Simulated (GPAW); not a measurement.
# AlN: second-harmonic generation and kin

How strongly does AlN double the frequency of light? The cell comes from an older database entry, whose edges can differ from later determinations, mostly by under a per cent.

Program: GPAW 26.7.0. Level of theory: DFT, LDA, plane-wave PAW (GPAW data sets), scalar-relativistic, independent-particle second-harmonic generation. Results are calculated unless marked as measured.

Report form: the programs' logs are mostly left out.

The database entry behind the starting cell differs from later determinations by our own check (inner coordinate u about 0.002 short), so it need not match the best structure at ambient conditions.

## 1. Set-up

Symmetry: P6_3mc, No. 186, hexagonal system. Conventional cell: a = 3.113 Å, b = 3.113 Å, c = 4.981 Å, α = 90.00°, β = 90.00°, γ = 120.00°. Nearest to Al lie 4 N at 1.89 Å. Nearest to N lie 4 Al at 1.89 Å. Farther neighbours and most contacts between anions are not listed.

## 2. Ground state

First the ground state: is it a metal or has it a gap?

This step: DFT, LDA, plane-wave PAW (GPAW data sets), scalar-relativistic, ground state (GPAW 26.7.0).

gs.py reads:

```python
from ase import Atoms
from ase.dft.bandgap import bandgap
from gpaw import GPAW, PW, FermiDirac

atoms = Atoms(['Al', 'Al', 'N', 'N'],
              cell=[[3.113000000011, 0.000000000000, 0.000000000000],
                    [-1.556500000006, 2.695937081990, 0.000000000000],
                    [0.000000000000, 0.000000000000, 4.981000000000]],
              scaled_positions=[[0.666666666667, 0.333333333333, 0.500000000000],
                                [0.333333333333, 0.666666666667, 0.000000000000],
                                [0.666666666667, 0.333333333333, 0.880000000000],
                                [0.333333333333, 0.666666666667, 0.380000000000]],
              pbc=[True, True, True])
atoms.calc = GPAW(mode=PW(500), xc='LDA', kpts={'size': (9, 9, 5), 'gamma': True},
                  occupations=FermiDirac(0.05), maxiter=150, txt='gs.txt')
print('energy (eV)', atoms.get_potential_energy())
print('Fermi level (eV)', atoms.calc.get_fermi_level())
print('valence electrons', atoms.calc.get_number_of_electrons())
print('gap (eV)', bandgap(atoms.calc, output=None)[0])
print('direct gap (eV)', bandgap(atoms.calc, direct=True, output=None)[0])
atoms.calc.write('gs.gpw')
```

Started as:

```sh
$ OMP_NUM_THREADS=1 python gs.py
```

The job ended after 15 s (1 thread of Arm Neoverse V1, shared host; peak memory 0.16 GiB).

Read-outs, printed or worked out from the files:

```
energy                 : -31.59 eV
Fermi energy           : 6.782 eV
gap on the k-mesh      : 4.179 eV
direct gap on the mesh : 4.179 eV
electrons              : 16
```

There is a gap, 4.18 eV on this mesh (points off the mesh can give less).

## 3. Momentum matrix elements

Second-order sums need momentum matrix elements between all pairs of bands on a mesh that isn't folded by the point group.

This step: DFT, LDA, plane-wave PAW (GPAW data sets), scalar-relativistic, bands at fixed density, momentum matrix elements (GPAW 26.7.0).

nlo.py reads:

```python
from ase.dft.bandgap import bandgap
from gpaw import GPAW, FermiDirac
from gpaw.nlopt.matrixel import make_nlodata

calc = GPAW('gs.gpw').fixed_density(kpts={'size': (10, 10, 6), 'gamma': False}, nbands=30, convergence={'bands': 24},
                                    occupations=FermiDirac(0.001), symmetry={'point_group': False, 'time_reversal': True}, txt='nlo.txt')
print('gap (eV)', bandgap(calc, output=None)[0])
print('direct gap (eV)', bandgap(calc, direct=True, output=None)[0])
print('top band over the Fermi level (eV)', min(calc.get_eigenvalues(kpt=k)[23] for k in range(len(calc.get_ibz_k_points()))) - calc.get_fermi_level())
calc.write('nlo.gpw', mode='all')
make_nlodata('nlo.gpw', ni=0, nf=24).write('mml.npz')
```

Started as:

```sh
$ OMP_NUM_THREADS=1 python nlo.py
```

Run time: 3.1 min. Hardware: 1 thread; peak memory 0.42 GiB.

This step gave:

| Quantity | Value |
| --- | --- |
| direct gap on the mesh | 4.578 eV |

## 4. Second-harmonic generation

χ(2) couples two photons to one and vanishes in a crystal with a centre of inversion.

This step: DFT, LDA, plane-wave PAW (GPAW data sets), scalar-relativistic, independent-particle second-harmonic generation (GPAW 26.7.0).

shg.py reads:

```python
import numpy as np
from gpaw.mpi import world
from gpaw.nlopt.basic import NLOData
from gpaw.nlopt.shg import get_shg

nlodata = NLOData.load('mml.npz', comm=world)
w = np.linspace(0.05, 6, 121)
for pol in ['xxz', 'zxx', 'zzz']:
    x = get_shg(nlodata, freqs=w, eta=0.05, pol=pol, eshift=0, gauge='lg', out_name=f'shg_{pol}.npy')
    np.savetxt(f'shg_{pol}.txt', np.c_[w, x[1].real * 1e12, x[1].imag * 1e12], fmt='%.5g', header='eV, Re and Im chi(2) in pm/V')
```

Started as:

```sh
$ OMP_NUM_THREADS=1 python shg.py
```

Run time: 67 s. Hardware: 1 thread; peak memory 0.12 GiB.

Read-outs, printed or worked out from the files:

| Item | Value |
| --- | --- |
| largest chi(2) component at low energy | 8.339 pm/V |
| largest chi(2) at a resonance | 231.1 pm/V |

Sum at mesh points, not converged in k. |χ(2)(−2ω;ω,ω)| against pump photon energy:

```tsv
pump photon energy (eV)	xxz (pm/V)	zxx (pm/V)	zzz (pm/V)
0.2	0.769	0.422	8.38
0.4	0.782	0.428	8.51
0.6	0.806	0.440	8.74
0.8	0.841	0.459	9.08
1.0	0.888	0.489	9.55
1.2	0.950	0.537	10.2
1.4	1.03	0.619	11.0
1.6	1.13	0.767	12.1
1.8	1.25	1.07	13.7
2.0	1.39	1.88	16.0
2.2	1.69	6.28	20.1
2.4	5.37	8.22	24.4
2.6	7.45	6.55	27.3
2.8	12.0	8.99	32.5
3.0	21.6	23.0	62.8
3.2	39.6	13.9	67.0
3.4	29.3	24.4	46.5
3.6	26.4	65.5	105
3.8	21.6	40.8	68.7
4.0	32.6	34.4	66.7
4.2	27.0	55.9	51.4
4.4	43.4	60.3	33.6
4.6	30.5	57.7	63.0
4.8	21.9	70.1	68.7
5.0	42.3	76.2	35.9
5.2	42.4	59.3	48.3
5.4	50.0	49.3	51.0
5.6	54.9	58.9	98.2
5.8	48.6	70.4	221
6.0	88.0	148	123
```

## 5. Shift current

The shift current is the intrinsic part of the bulk photovoltaic effect.

This step: DFT, LDA, plane-wave PAW (GPAW data sets), scalar-relativistic, independent-particle shift current (GPAW 26.7.0).

shift.py reads:

```python
import numpy as np
from gpaw.mpi import world
from gpaw.nlopt.basic import NLOData
from gpaw.nlopt.shift import get_shift

nlodata = NLOData.load('mml.npz', comm=world)
w = np.linspace(0.0, 8, 121)
for pol in ['xxz', 'zxx', 'zzz']:
    x = get_shift(nlodata, freqs=w, eta=0.2, pol=pol, eshift=0, Etol=0.01, out_name=f'shift_{pol}.npy')
    np.savetxt(f'shift_{pol}.txt', np.c_[w, x[1].real * 1e6], fmt='%.5g', header='eV, sigma in uA/V^2')
```

Started as:

```sh
$ OMP_NUM_THREADS=1 python shift.py
```

It took 2.5 s on 1 thread; peak memory 0.12 GiB.

This step gave:

- largest shift conductivity in size: 17.79 uA/V²

Sum at mesh points, not converged in k. Shift-current conductivity against photon energy; values in uA/V²:

```tsv
photon energy (eV)	xxz	zxx	zzz
0.0	0	0	0
0.2	-0.00374	0.00181	0.00142
0.4	-0.00751	0.00365	0.00284
0.6	-0.0114	0.00553	0.00428
0.8	-0.0153	0.00749	0.00575
1.0	-0.0194	0.00955	0.00725
1.2	-0.0238	0.0117	0.00879
1.4	-0.0283	0.0141	0.0104
1.6	-0.0332	0.0167	0.0120
1.8	-0.0385	0.0195	0.0137
2.0	-0.0443	0.0227	0.0155
2.2	-0.0506	0.0262	0.0173
2.4	-0.0577	0.0303	0.0192
2.6	-0.0657	0.0350	0.0211
2.8	-0.0747	0.0406	0.0230
3.0	-0.0853	0.0473	0.0247
3.2	-0.0977	0.0555	0.0261
3.4	-0.113	0.0658	0.0267
3.6	-0.131	0.0793	0.0256
3.8	-0.155	0.0980	0.0208
4.0	-0.188	0.127	0.00686
4.2	-0.240	0.181	-0.0334
4.4	-0.342	0.311	-0.161
4.6	-0.500	0.472	-0.369
4.8	-0.643	0.395	-0.416
5.0	-0.747	0.330	-0.248
5.2	-0.846	0.407	-0.00440
5.4	-1.17	0.479	0.0874
5.6	-1.41	0.662	0.258
5.8	-2.13	1.35	0.464
6.0	-3.93	2.82	0.915
6.2	-5.00	5.80	1.51
6.4	-6.38	13.5	0.809
6.6	-7.87	16.5	0.0842
6.8	-6.92	8.66	1.55
7.0	-7.60	1.46	5.32
7.2	-8.11	-5.50	8.50
7.4	-8.79	-5.11	5.88
7.6	-7.40	-3.73	4.02
7.8	-6.10	-2.89	3.35
8.0	-4.60	-2.06	2.14
```

## 6. Scissors in SHG of 1 eV

A scissors shift moves all empty bands up rigidly, as a cheap stand-in for the quasiparticle correction.

This step: DFT, LDA, plane-wave PAW (GPAW data sets), scalar-relativistic, independent-particle second-harmonic generation (GPAW 26.7.0).

shg.py reads:

```python
import numpy as np
from gpaw.mpi import world
from gpaw.nlopt.basic import NLOData
from gpaw.nlopt.shg import get_shg

nlodata = NLOData.load('mml.npz', comm=world)
w = np.linspace(0.05, 6, 121)
for pol in ['xxz', 'zxx']:
    x = get_shg(nlodata, freqs=w, eta=0.15, pol=pol, eshift=1, gauge='lg', out_name=f'shg_{pol}.npy')
    np.savetxt(f'shg_{pol}.txt', np.c_[w, x[1].real * 1e12, x[1].imag * 1e12], fmt='%.5g', header='eV, Re and Im chi(2) in pm/V')
```

Started as:

```sh
$ OMP_NUM_THREADS=1 python shg.py
```

Wall time 45 s (1 thread); peak memory 0.12 GiB.

Numbers from this step:

```
largest chi(2) component at low energy : 0.5383 pm/V
largest chi(2) at a resonance          : 44.89 pm/V
```

Sum at mesh points, not converged in k. Table of |χ(2)(−2ω;ω,ω)| by pump photon energy:

```tsv
pump photon energy (eV)	xxz (pm/V)	zxx (pm/V)
0.2	0.541	0.315
0.4	0.548	0.317
0.6	0.561	0.322
0.8	0.579	0.329
1.0	0.605	0.338
1.2	0.638	0.353
1.4	0.680	0.374
1.6	0.733	0.405
1.8	0.800	0.455
2.0	0.884	0.540
2.2	0.987	0.696
2.4	1.11	1.03
2.6	1.21	1.89
2.8	1.09	3.16
3.0	4.09	1.21
3.2	5.88	4.23
3.4	10.7	7.09
3.6	16.8	12.8
3.8	19.3	14.8
4.0	20.5	20.9
4.2	18.8	28.1
4.4	20.6	22.9
4.6	20.6	27.7
4.8	23.5	36.4
5.0	25.3	39.8
5.2	19.0	41.6
5.4	20.6	43.8
5.6	24.6	43.1
5.8	26.3	36.1
6.0	31.4	38.2
```

The low-energy χ(2) xxz goes from 0.764 to 0.538 pm/V, at about the same cost with the bands' step included (this step alone took 45 s, against 67 s).

## 7. Summary of results

| Item | Value |
| --- | --- |
| largest chi(2) component at low energy (second-harmonic generation, zzz) | 8.34 pm/V |
| largest shift conductivity in size (shift current) | 17.8 uA/V² |
| largest chi(2) component at low energy (scissors in SHG of 1 eV, xxz) | 0.538 pm/V |

**Reading.** χ(2) at low energy, read on the largest component that both runs hold, moves in “scissors in SHG of 1 eV” (-30 %). The largest component at low energy is 8.34 pm/V; the highest resonance of the components run reaches 231 pm/V on the program's fine grid, a height that hangs on mesh and broadening. Heights and fine structure depend on the k-mesh and the broadening typed. These are independent-particle sums without local fields or excitons; the scissors shift is typed, and χ(2) falls as the gap grows. Far below the gap xxz and zxx should agree (Kleinman symmetry); they don't here, so these values are doubtful. Second-order sums converge slowly in k, and this mesh is coarse, so single components can be off by a large factor.

[Machine, clock and banner lines and Python warnings are left out of the logs.]

[Logs are printed without paths, hosts, clocks, repeated set-up lines and the standing remarks that a program may print on its own settings, such as how far it seeks lower states.]

[Hosts, paths, dates, database ids (printed as entryN), source tags and the programs' standing remarks are cut or masked in the printed files.]
